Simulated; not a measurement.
**C_i (4-fold void) in SiC (P6_3mc), charge −3**

How does the lattice of SiC (P6_3mc) respond to C_i (4-fold void) at charge −3, and which states lie at the filling edge? The model is a cell of 108 host atoms with 1 C put in.

Main program and level: unnamed code; plane-wave PAW DFT, r2SCAN; relaxation and single points of a defect supercell at fixed charge in a uniform background.

### Step 1. The starting structure

The cell holds 109 atoms: 54 Si and 55 C. Cell: a = 9.236 Å, b = 9.236 Å, c = 15.108 Å, α = 90.0°, β = 90.0°, γ = 120.0°. It derives from SiC (space group P6_3mc). Nearest the centre at fractional (0.667, 0.667, 0.125): C109 at 0.00 Å, Si100 at 1.89 Å, Si88 at 1.89 Å, Si52 at 1.89 Å, Si102 at 1.89 Å, C108 at 2.18 Å, C96 at 2.18 Å, C60 at 2.18 Å. The cell carries charge −3.

Screening for the image-charge correction: ε∞ = (7.09, 7.09, 7.35), ε0 = (10.43, 10.43, 10.95), computed on the host (DFPT, PBEsol, on the r2SCAN cell), and a cell off the functional's own equilibrium shifts the ionic part.

The cell's shortest repeat is 9.2 Å.

The run is spin-polarised, with the moment locked to 1 μB.

### Step 2. Relaxation, r2SCAN

Each atom starts 0.05 Å or so off its site in a random direction: a symmetric start keeps its symmetry, and would miss off-centre moves and Jahn–Teller distortions. Forces are taken at one point at (¼, ¼, ¼). The cell holds 3 electrons more than the neutral one, with a uniform background that keeps it neutral on the whole. The electron count is odd, so at least one spin is unpaired; this run locks the moment at 1 μB.

File qm3_M1.relax/input.yaml:

```yaml
crystal:
  lattice:
    - [9.23599493, 0.0, 0.0]
    - [-4.61799746, 7.99860624, 0.0]
    - [0.0, 0.0, 15.1078644]
  atoms:
    - { symbol: Si, position: [0.11111111, 0.22222222, 0.8329854] }
    - { symbol: Si, position: [0.22222222, 0.11111111, 0.3329854] }
[... 1 atom line left out ...]
    - { symbol: Si, position: [0.11111111, 0.22222222, 0.16650102] }
[... 1 atom line left out ...]
    - { symbol: Si, position: [0.0, 0.0, 0.99972248] }
[... 3 atom lines left out ...]
    - { symbol: C, position: [0.22222222, 0.11111111, 0.20799668] }
[... 1 atom line left out ...]
    - { symbol: C, position: [0.11111111, 0.22222222, 0.04152848] }
[... 1 atom line left out ...]
    - { symbol: Si, position: [0.22222222, 0.44444444, 0.3329854] }
[... 1 atom line left out ...]
    - { symbol: Si, position: [0.11111111, 0.55555556, 0.16650102] }
[... 5 atom lines left out ...]
    - { symbol: C, position: [0.22222222, 0.44444444, 0.20799668] }
[... 1 atom line left out ...]
    - { symbol: C, position: [0.11111111, 0.55555556, 0.04152848] }
[... 3 atom lines left out ...]
    - { symbol: Si, position: [0.11111111, 0.88888889, 0.16650102] }
[... 1 atom line left out ...]
    - { symbol: Si, position: [0.0, 0.66666667, 0.99972248] }
[... 3 atom lines left out ...]
    - { symbol: C, position: [0.22222222, 0.77777778, 0.20799668] }
[... 1 atom line left out ...]
    - { symbol: C, position: [0.11111111, 0.88888889, 0.04152848] }
[... 3 atom lines left out ...]
    - { symbol: Si, position: [0.44444444, 0.22222222, 0.16650102] }
[... 7 atom lines left out ...]
    - { symbol: C, position: [0.44444444, 0.22222222, 0.04152848] }
    - { symbol: Si, position: [0.44444444, 0.55555556, 0.8329854] }
    - { symbol: Si, position: [0.55555556, 0.44444444, 0.3329854] }
[... 1 atom line left out ...]
    - { symbol: Si, position: [0.44444444, 0.55555556, 0.16650102] }
[... 1 atom line left out ...]
    - { symbol: Si, position: [0.33333333, 0.33333333, 0.99972248] }
[... 3 atom lines left out ...]
    - { symbol: C, position: [0.55555556, 0.44444444, 0.20799668] }
[... 1 atom line left out ...]
    - { symbol: C, position: [0.44444444, 0.55555556, 0.04152848] }
[... 1 atom line left out ...]
    - { symbol: Si, position: [0.55555556, 0.77777778, 0.3329854] }
[... 1 atom line left out ...]
    - { symbol: Si, position: [0.44444444, 0.88888889, 0.16650102] }
[... 1 atom line left out ...]
    - { symbol: Si, position: [0.33333333, 0.66666667, 0.99972248] }
[... 3 atom lines left out ...]
    - { symbol: C, position: [0.55555556, 0.77777778, 0.20799668] }
[... 1 atom line left out ...]
    - { symbol: C, position: [0.44444444, 0.88888889, 0.04152848] }
[... 1 atom line left out ...]
    - { symbol: Si, position: [0.88888889, 0.11111111, 0.3329854] }
[... 1 atom line left out ...]
    - { symbol: Si, position: [0.77777778, 0.22222222, 0.16650102] }
[... 1 atom line left out ...]
    - { symbol: Si, position: [0.66666667, 0.0, 0.99972248] }
[... 3 atom lines left out ...]
    - { symbol: C, position: [0.88888889, 0.11111111, 0.20799668] }
[... 1 atom line left out ...]
    - { symbol: C, position: [0.77777778, 0.22222222, 0.04152848] }
    - { symbol: Si, position: [0.77777778, 0.55555556, 0.8329854] }
    - { symbol: Si, position: [0.88888889, 0.44444444, 0.3329854] }
[... 1 atom line left out ...]
    - { symbol: Si, position: [0.77777778, 0.55555556, 0.16650102] }
[... 1 atom line left out ...]
    - { symbol: Si, position: [0.66666667, 0.33333333, 0.99972248] }
[... 3 atom lines left out ...]
    - { symbol: C, position: [0.88888889, 0.44444444, 0.20799668] }
[... 1 atom line left out ...]
    - { symbol: C, position: [0.77777778, 0.55555556, 0.04152848] }
    - { symbol: Si, position: [0.77777778, 0.88888889, 0.8329854] }
    - { symbol: Si, position: [0.88888889, 0.77777778, 0.3329854] }
[... 1 atom line left out ...]
    - { symbol: Si, position: [0.77777778, 0.88888889, 0.16650102] }
[... 1 atom line left out ...]
    - { symbol: Si, position: [0.66666667, 0.66666667, 0.99972248] }
    - { symbol: C, position: [0.66666667, 0.66666667, 0.87436694] }
    - { symbol: C, position: [0.66666667, 0.66666667, 0.37436694] }
[... 1 atom line left out ...]
    - { symbol: C, position: [0.88888889, 0.77777778, 0.20799668] }
[... 1 atom line left out ...]
    - { symbol: C, position: [0.77777778, 0.88888889, 0.04152848] }
    - { symbol: C, position: [0.666667, 0.666667, 0.124613] }
  host:
    repeats: [3, 3, 1]
    atoms:
      - { symbol: Si, position: [0.33333333, 0.66666667, 0.8329854] }
      - { symbol: Si, position: [0.66666667, 0.33333333, 0.3329854] }
      # ... 10 more atoms of the perfect host
total_charge: -3
basis:
  ecutwfc: 500
  xc_grid: 2
hamiltonian:
  xc: r2scan
  pseudopotentials: { kind: paw, paw: { folder: soft_1 } }
kpoints:
  mp_grid: { grid: [1, 1, 1], shift: [0.25, 0.25, 0.25] }
magnetization:
  spin_polarized: true
  initial_magnetization: 1
  spin_locking: { lock_magnetization: hard }
scf:
  occupations: { method: fixed }
  max_iter: 100
output:
  forces: true
  charged_corrections:
    epsilon: [7.09, 7.09, 7.35]
    static_epsilon: [10.43, 10.43, 10.95]
    defect_position: [0.666667, 0.666667, 0.124613]
relax:
  f_tol: 0.02
  max_steps: 80
  random_displacement: { amplitude: 0.05, seed: 17 }
checkpoint:
  write: "../qm3_M1.relax.run"
  compress: false
  write_wavefunctions: true
  write_every: 100000
```

Launch:

```sh
dft run input.yaml --threads 4 --pin off --max-ram 15073MiB --backend cpu --events-out ev --progress --plain --runs-dir out
```

Numbers of over 12 decimals in the logs are rounded to 6 here.

The log of the run:

```text
[... repeated set-up lines and file paths are left out, and long positions are rounded to six places ...]
Warning: This run holds its total moment fixed (magnetization.spin_locking.lock_magnetization: hard) and mixes its density by anderson or broyden (scf.mixing.algorithm, typed or taken by auto). [...]
Engine: dft, aarch64-unknown-linux-gnu
Pseudopotentials: kind: paw
Pseudopotential: Si, paw, valence charge 4, recommended cutoff 500 eV (meta_gga), soft_1/Si.paw
Pseudopotential: C, paw, valence charge 4, recommended cutoff 500 eV (meta_gga), soft_1/C.paw
Functional definition: r2SCAN
  parameter k0 = 0.174
  parameter k1 = 0.065
  parameter a1 = 4.9479
  exchange = r2scan_x(k0 = k0, k1 = k1, a1 = a1)
  correlation = r2scan_c
Crystal: 109 atoms, lattice volume = 1116.095 Å³
Basis set: ecut = 500 eV, 28399 PW (Γ), exchange–correlation on 144×144×240 points (8 copies of the dense FFT grid, shifted against one another)
Bands: 329, of which v1, the nominal top of the filled ones, is band 220 counted from 1 (219 counted from 0)
Symmetry: 1 space group operations
k-points: 1
Non-local potential: Si, projectors of the file, l = 0: 2, l = 1: 2, l = 2: 1
Non-local potential: C, projectors of the file, l = 0: 2, l = 1: 2, l = 2: 1
PAW form: soft (Blöchl's): semilocal exchange-correlation on the pseudo side does not see the compensation charge
PAW frozen core: Si, regenerated for the run's functional (the file was generated under x = pbe(κ = 0.804, μ = 0.219515), c = pbe(β = 0.066725))
PAW frozen core: C, regenerated for the run's functional (the file was generated under x = pbe(κ = 0.804, μ = 0.219515), c = pbe(β = 0.066725))
PAW one-centre angular grid: Si, 302 points (default); XC on 160 Gauss nodes
PAW one-centre angular grid: C, 302 points (default); XC on 219 of its mesh's 2255 points in the sphere
Initial density: superposition of atomic densities (chi_scale 0.1, normalization cell)
Starting moments: Σ|m| = 1 μB on 109 of 109 sites
Initial wavefunctions: pseudopotential atomic-orbital guess
Functional: x = r2scan, c = r2scan; τ floored in thin density (d = 2e-4 eV/Å³)
SCF iter   1: F=—  HF=-48408.239877 eV  |F-HF|=—  |Δ(HF+E_count)|=         —  Δρ=7.21e-2 (↑7.21e-2 ↓7.12e-2)  dr2=2.99e2  dr2_τ=7.69e0  dr2_m=1.82e-1  M=1.000 μB ∫|m|=1.013 μB  β_m=1.20  ethr=3.10e-3  ⟨swp⟩=5.0  Hψ=2254  notcnv=0  defer=212
preconditioner: auto → Resta (q_TF=auto, 2.335 Å⁻¹)  ε∞=3.9  [insulator: Δε(μ)=0.139 eV  Ē_g=13.722 eV  n_scr=244 (ndim 8)  ℏωp=23.3 eV  f_vac=0.000  ε∞_Penn≈3.9]
spin=Collinear: Resta preconditioning applied to the charge; magnetization (m = ρ↑ − ρ↓) channel mixes plain (no charge-response kernel on spin).
SCF iter   2: F=—  HF=-48352.184053 eV  |F-HF|=—  |Δ(HF+E_count)|=    5.61e1  Δρ=4.10e-2 (↑4.07e-2 ↓4.10e-2)  dr2=8.91e1  dr2_τ=5.22e-1  dr2_m=2.64e-2  M=1.000 μB ∫|m|=1.680 μB  β_m=1.20  ethr=3.10e-3  ⟨swp⟩=3.5  Hψ=1134  notcnv=0  defer=213  κ⁻¹=1.0e0(r=1)
SCF iter   3: F=—  HF=-48337.669888 eV  |F-HF|=—  |Δ(HF+E_count)|=    1.45e1  Δρ=2.02e-2 (↑2.02e-2 ↓1.98e-2)  dr2=1.87e1  dr2_τ=1.77e-1  dr2_m=1.55e-2  M=1.000 μB ∫|m|=2.071 μB  β_m=1.20  ethr=3.10e-3  ⟨swp⟩=3.0  Hψ=1110  notcnv=0  defer=215  κ⁻¹=3.1e-1(r=2)
SCF iter   4: F=—  HF=-48337.128383 eV  |F-HF|=—  |Δ(HF+E_count)|=   5.42e-1  Δρ=1.18e-2 (↑1.15e-2 ↓1.18e-2)  dr2=4.08e0  dr2_τ=2.47e-2  dr2_m=2.26e-2  M=1.000 μB ∫|m|=3.006 μB  β_m=1.20  ethr=3.10e-3  ⟨swp⟩=2.5  Hψ=948  notcnv=0  defer=214  κ⁻¹=1.9e-2(r=3)
SCF iter   5: F=—  HF=-48337.572104 eV  |F-HF|=—  |Δ(HF+E_count)|=   4.44e-1  Δρ=7.23e-3 (↑7.23e-3 ↓7.21e-3)  dr2=1.32e0  dr2_τ=7.86e-3  dr2_m=2.80e-3  M=1.000 μB ∫|m|=3.340 μB  β_m=1.20  ethr=9.30e-4  ⟨swp⟩=2.0  Hψ=738  notcnv=0  defer=213  κ⁻¹=4.2e-3(r=4)
SCF iter   6: F=—  HF=-48337.803845 eV  |F-HF|=—  |Δ(HF+E_count)|=   2.32e-1  Δρ=1.47e-3 (↑1.47e-3 ↓1.46e-3)  dr2=1.24e-1  dr2_τ=7.76e-4  dr2_m=3.41e-3  M=1.000 μB ∫|m|=3.729 μB  β_m=1.20  ethr=3.01e-4  ⟨swp⟩=2.5  Hψ=1007  notcnv=0  defer=215  κ⁻¹=3.4e-4(r=5)
SCF iter   7: F=—  HF=-48337.821469 eV  |F-HF|=—  |Δ(HF+E_count)|=   1.76e-2  Δρ=6.93e-4 (↑6.44e-4 ↓6.93e-4)  dr2=2.09e-2  dr2_τ=1.34e-4  dr2_m=3.25e-4  M=1.000 μB ∫|m|=3.672 μB  β_m=1.20  ethr=2.83e-5  ⟨swp⟩=2.5  Hψ=895  notcnv=0  defer=215  κ⁻¹=6.4e-5(r=6)
SCF iter   8: F=—  HF=-48337.824126 eV  |F-HF|=—  |Δ(HF+E_count)|=   2.66e-3  Δρ=3.87e-4 (↑3.75e-4 ↓3.87e-4)  dr2=4.25e-3  dr2_τ=2.88e-5  dr2_m=5.13e-5  M=1.000 μB ∫|m|=3.656 μB  β_m=1.20  ethr=4.75e-6  ⟨swp⟩=3.0  Hψ=898  notcnv=0  defer=215  κ⁻¹=1.1e-5(r=7)
SCF iter   9: F=—  HF=-48337.824748 eV  |F-HF|=—  |Δ(HF+E_count)|=   6.22e-4  Δρ=1.70e-4 (↑1.57e-4 ↓1.70e-4)  dr2=1.20e-3  dr2_τ=8.98e-6  dr2_m=2.74e-5  M=1.000 μB ∫|m|=3.660 μB  β_m=1.20  ethr=9.68e-7  ⟨swp⟩=2.0  Hψ=1109  notcnv=0  defer=215  κ⁻¹=2.6e-6(r=8)
SCF iter  10: F=—  HF=-48337.825072 eV  |F-HF|=—  |Δ(HF+E_count)|=   3.24e-4  Δρ=5.90e-5 (↑5.90e-5 ↓5.46e-5)  dr2=1.85e-4  dr2_τ=1.09e-6  dr2_m=3.91e-6  M=1.000 μB ∫|m|=3.657 μB  β_m=1.20  ethr=2.73e-7  ⟨swp⟩=2.5  Hψ=892  notcnv=0  defer=215  κ⁻¹=2.0e-6(r=8)
SCF iter  11: F=—  HF=-48337.825104 eV  |F-HF|=—  |Δ(HF+E_count)|=   3.17e-5  Δρ=2.36e-5 (↑2.36e-5 ↓2.30e-5)  dr2=2.28e-5  dr2_τ=2.14e-7  dr2_m=1.88e-7  M=1.000 μB ∫|m|=3.659 μB  β_m=1.20  ethr=4.22e-8  ⟨swp⟩=2.0  Hψ=889  notcnv=0  defer=215  κ⁻¹=2.7e-6(r=8)
SCF iter  12: F=-48337.825103 eV  HF=-48337.825109 eV  |F-HF|=6.14e-6  |Δ(HF+E_count)|=   4.86e-6  Δρ=1.30e-5 (↑1.30e-5 ↓1.22e-5)  dr2=9.73e-6  dr2_τ=4.63e-8  dr2_m=1.68e-7  M=1.000 μB ∫|m|=3.661 μB  ethr=2.28e-9  ⟨swp⟩=4.0  Hψ=1714  notcnv=0
SCF 1 converged in 12 iterations: F = -48337.825103 eV  dr2 = 9.73e-6
  greatest PAW one-centre occupation: 0.784 electrons in one spin orbital (limit 2), on the C atom at site 108 (counted from 0), in its partial waves of l = 0
relax step   1: F+E_penalty+E_count = -48337.82510287 eV  Δ(F+E_penalty+E_count) = +0.000e0 eV  max|allowed force component| = 3.277e0 eV/Å  Δτ_max = 0.0000 Å  (12 SCF iters, dr2 threshold 1.00e-5 eV, accepted)
[... the SCF cycles and remarks between the steps are left out from here to the last step ...]
relax step   2: F+E_penalty+E_count = -48341.16537319 eV  Δ(F+E_penalty+E_count) = -3.340e0 eV  max|allowed force component| = 2.047e0 eV/Å  Δτ_max = 0.0750 Å  (8 SCF iters, dr2 threshold 1.00e-4 eV, accepted)
relax step   3: F+E_penalty+E_count = -48342.84301910 eV  Δ(F+E_penalty+E_count) = -1.678e0 eV  max|allowed force component| = 8.107e-1 eV/Å  Δτ_max = 0.1598 Å  (9 SCF iters, dr2 threshold 1.00e-4 eV, accepted)
[...]
SCF iter   4: F=—  HF=-48343.107561 eV  |F-HF|=—  |Δ(HF+E_count)|=   3.79e-6  Δρ=3.22e-5 (↑3.22e-5 ↓3.17e-5)  dr2=3.13e-5  dr2_τ=1.68e-7  dr2_m=1.06e-7  M=1.000 μB ∫|m|=1.176 μB  β_m=1.20  ethr=4.65e-8  ⟨swp⟩=3.0  Hψ=883  notcnv=0  defer=211  κ⁻¹=3.3e-2(r=3)
SCF iter   5: F=—  HF=-48343.107063 eV  |F-HF|=—  |Δ(HF+E_count)|=   4.98e-4  Δρ=1.43e-5 (↑1.43e-5 ↓1.34e-5)  dr2=5.29e-6  dr2_τ=2.74e-8  dr2_m=6.64e-8  M=1.000 μB ∫|m|=1.176 μB  β_m=1.20  ethr=7.12e-9  ⟨swp⟩=3.0  Hψ=883  notcnv=0  defer=211  κ⁻¹=1.6e-3(r=4)
SCF iter   6: F=—  HF=-48343.107064 eV  |F-HF|=—  |Δ(HF+E_count)|=   9.03e-7  Δρ=7.17e-6 (↑6.62e-6 ↓7.17e-6)  dr2=1.16e-6  dr2_τ=7.44e-9  dr2_m=3.01e-8  M=1.000 μB ∫|m|=1.176 μB  β_m=1.20  ethr=1.20e-9  ⟨swp⟩=2.5  Hψ=885  notcnv=0  defer=211  κ⁻¹=6.7e-4(r=5)
SCF iter   7: F=—  HF=-48343.107064 eV  |F-HF|=—  |Δ(HF+E_count)|=   4.03e-7  Δρ=2.50e-6 (↑2.50e-6 ↓2.45e-6)  dr2=1.82e-7  dr2_τ=1.82e-9  dr2_m=8.78e-9  M=1.000 μB ∫|m|=1.176 μB  β_m=1.20  ethr=2.65e-10  ⟨swp⟩=2.0  Hψ=881  notcnv=0  defer=211  κ⁻¹=1.7e-4(r=6)
SCF iter   8: F=—  HF=-48343.107064 eV  |F-HF|=—  |Δ(HF+E_count)|=   6.74e-8  Δρ=1.16e-6 (↑1.09e-6 ↓1.16e-6)  dr2=3.85e-8  dr2_τ=2.14e-10  dr2_m=5.17e-10  M=1.000 μB ∫|m|=1.176 μB  β_m=1.20  ethr=2.28e-11  ⟨swp⟩=5.0  Hψ=1877  notcnv=0  κ⁻¹=1.7e-5(r=7)
SCF iter   9: F=-48343.107064 eV  HF=-48343.107064 eV  |F-HF|=2.58e-9  |Δ(HF+E_count)|=   1.91e-8  Δρ=4.33e-7 (↑4.33e-7 ↓4.18e-7)  dr2=5.60e-9  dr2_τ=3.79e-11  dr2_m=1.88e-10  M=1.000 μB ∫|m|=1.176 μB  ethr=8.77e-12  ⟨swp⟩=4.0  Hψ=1542  notcnv=0
SCF 16 converged in 9 iterations: F = -48343.107064 eV  dr2 = 5.60e-9
relax step  16: F+E_penalty+E_count = -48343.10706415 eV  Δ(F+E_penalty+E_count) = -1.829e-4 eV  max|allowed force component| = 1.263e-2 eV/Å  Δτ_max = 0.0097 Å  (9 SCF iters, accepted)
NSCF: frozen V_eff on 1 k-points
the band table was solved once a step of the walk had ended and its energy, with any forces and stress, was formed, with the checks that follow a solve (3466 applications of the Hamiltonian). They found nothing against the state; [...]
iter 1 solved again at ethr=1.26e-12 eV; its pass at ethr=3.10e-3 eV (dr2=5.52e-9 eV) is discarded
SCF iter   1: F=—  HF=-48343.107064 eV  |F-HF|=—  |Δ(HF+E_count)|=         —  Δρ=4.32e-7 (↑4.32e-7 ↓4.17e-7)  dr2=5.58e-9  dr2_τ=3.79e-11  dr2_m=1.88e-10  M=1.000 μB ∫|m|=1.176 μB  β_m=1.20  ethr=1.26e-12  ⟨swp⟩=3.0  Hψ=2408  notcnv=0
SCF iter   2: F=-48343.107064 eV  HF=-48343.107064 eV  |F-HF|=1.80e-9  |Δ(HF+E_count)|=   2.06e-9  Δρ=3.03e-7 (↑3.03e-7 ↓3.00e-7)  dr2=2.76e-9  dr2_τ=1.58e-11  dr2_m=8.48e-12  M=1.000 μB ∫|m|=1.176 μB  ethr=1.26e-12  ⟨swp⟩=3.0  Hψ=1269  notcnv=0
SCF 17 converged in 2 iterations: F = -48343.107064 eV  dr2 = 2.76e-9
NSCF: frozen V_eff on 1 k-points
the band table was solved once a step of the walk had ended and its energy, with any forces and stress, was formed, with the checks that follow a solve (2122 applications of the Hamiltonian). They found nothing against the state; [...]
SCF converged after 2 iterations
Stability not checked: this state was not tested for a lower state beside it, because the mixer in use, unlike msr1, does not test its closes by its own steps (another_mixer; see scf.mixing.algorithm and scf.lower_state_search)
Magnetization: 1.0000 μB (220.0000 up, 219.0000 down)
Absolute magnetization: 1.1793 μB (∫|ρ↑−ρ↓|, with the PAW one-centre terms)
Spin contamination: 0.0072 ħ² per cell (⟨S²⟩ above its minimum at these occupations)
Per-site moments (μB) at R_I (Å): [(0.000380444, 0.770929), (0.000258537, 0.777051), (0.000416375, 0.774519), [... 106 left out ...]
Free energy (F): -48343.107064 eV
Harris-Foulkes:  -48343.107064 eV  (|F-HF|=1.80e-9)
Internal energy: -48343.107064 eV  (E = F + TS)
E sigma→0 (E₀):  -48343.107064 eV
Fermi energy:    11.904809 (↑ 11.904809, ↓ 11.469265) eV
--- Per-component energies (eV) ---
  E_band       = 1437.480217
  E_kinetic    = 7379.531352
  E_local      = -5262.394274  (includes V_loc(G=0)·N_el)
  E_nonlocal   = 2418.391544
  E_hartree    = 1800.230472
  E_xc         = -5565.318790
  E_vxc        = -6484.814855  (∫ρ·V_xc dr)
  E_paw        = -33579.908284  (= ΣΔE_a)
  E_vpaw       = -516.598795  (= ΣTr[D̂ρ^β])
  E_aug_tail   = 0.000802  (compensation charges beyond the density's cutoff)
  E_vtau       = 302.903336  (kinetic-family band-sum trace: ∫τ·v_τ [+ j·A + Jᵃ·Aᵃ] dr)
  E_ewald      = -15528.149934
  E_core_change = -5.489951  (= ΣΔE_core)
  E_smearing   = -0.000000  (= −TS)
  E_closure    = -0.000000  (closes the sum)
  E_deformation_potential = -54.572829  (in the stress; not in F)
  Σ components = -48343.107064   (vs F -48343.107064, Δ=0.00e0)
--- Forces (eV/Å), atoms counted from 1 ---
  atom   1  Si     0.00050845     0.00061763     0.00087216
  atom   2  Si    -0.00323950    -0.00047737    -0.00116891
  [... 49 atoms left out ...]
  atom  52  Si    -0.00444229    -0.00396539    -0.01046515
  [... 7 atoms left out ...]
  atom  60  C      0.00486109    -0.00018129     0.00254213
  [... 9 atoms left out ...]
  atom  70  C      0.00004330    -0.00022952    -0.00226793
  [... 17 atoms left out ...]
  atom  88  Si     0.00568863     0.00541769     0.00033462
  [... 7 atoms left out ...]
  atom  96  C     -0.00404848     0.00330221    -0.00194003
  [... 3 atoms left out ...]
  atom 100  Si     0.00486264     0.00317609     0.00096727
  [... 1 atom left out ...]
  atom 102  Si    -0.00555236    -0.00572761     0.01131480
  [... 3 atoms left out ...]
  atom 106  C      0.00026490     0.00096572    -0.00708636
  [... 1 atom left out ...]
  atom 108  C      0.00396181    -0.00313803    -0.00237213
  atom 109  C      0.01262285    -0.00231895    -0.00682659
  max |Σ_I F_I| component: 3.94e-2 eV/Å
--- Charged-cell corrections in eV (Makov–Payne, q = -3.000 e, ε = [10.430, 10.430, 10.950]) ---
  F (periodic)     = -48343.107064  (uncorrected; the corrections below are reported, never added to it)
  E_corr1          = +1.498704  (monopole, q²α_M/2ε̄L, of the cell on which ε is isotropic)
  F Makov-Payne    = -48341.608360  (F + E_corr1; no measured alignment; for a localised charge, not one spread in a band: unchecked)
  no potential alignment in this run, which stands beside a crystal: run the host's input off dft write-host-input, and read the two finished runs by dft place-levels (neither reads a slab, a wire or a sheet, whose cell leaves a vacuum)
--- Band table (eV) ---
  k-point 0 ↑: bands = ["-6.5703", "-6.1749", "-6.0925", "-6.0655", [... 321 left out ...] "18.1990", "18.2172", "18.2737", "18.3042"]
  k-point 0 ↓: bands = ["-6.5635", "-6.1412", "-6.0885", "-6.0564", [... 321 left out ...] "18.2060", "18.2265", "18.2834", "18.3125"]
--- Relaxed structure (16 steps of the walk, 14 accepted, 0 SCFs on fresh bases) ---
  F+E_penalty+E_count = -48343.10706415 eV   max|allowed force component| = 1.263e-2 eV/Å
  atoms:
    - { symbol: Si, position: [0.109945, 0.218594, 0.832941] }
    - { symbol: Si, position: [0.222427, 0.113480, 0.332274] }
    [... 49 atoms left out ...]
    - { symbol: Si, position: [0.456539, 0.569521, 0.162361] }
    [... 7 atoms left out ...]
    - { symbol: C, position: [0.422977, 0.542062, 0.031800] }
    [... 9 atoms left out ...]
    - { symbol: C, position: [0.545847, 0.790777, 0.218500] }
    [... 17 atoms left out ...]
    - { symbol: Si, position: [0.779571, 0.568706, 0.162535] }
    [... 7 atoms left out ...]
    - { symbol: C, position: [0.785450, 0.541709, 0.032790] }
    [... 3 atoms left out ...]
    - { symbol: Si, position: [0.772985, 0.879380, 0.172097] }
    [... 1 atom left out ...]
    - { symbol: Si, position: [0.660599, 0.653730, 1.004501] }
    [... 3 atoms left out ...]
    - { symbol: C, position: [0.910872, 0.790435, 0.218939] }
    [... 1 atom left out ...]
    - { symbol: C, position: [0.780483, 0.894827, 0.036400] }
    - { symbol: C, position: [0.671647, 0.677200, 0.123000] }
```

The job ended after 17 min (4 threads of Arm Neoverse V2, shared host; peak memory 5.3 GiB; 67 min of CPU time).

(Continued in part 2 of 2.)

[Logs are printed without paths, hosts, clocks, repeated set-up lines and the standing remarks that a program may print on its own settings, such as how far it seeks lower states.]

[Hosts, paths, dates, database ids (printed as entryN), source tags and the programs' standing remarks are cut or masked in the printed files.]

[A defect's name tells the site on which it was built; relaxed atoms can leave that site.]

[For some hosts the program warned that the k-mesh of the response run may be too coarse for force constants and the static dielectric constant; such warnings are not shown here.]
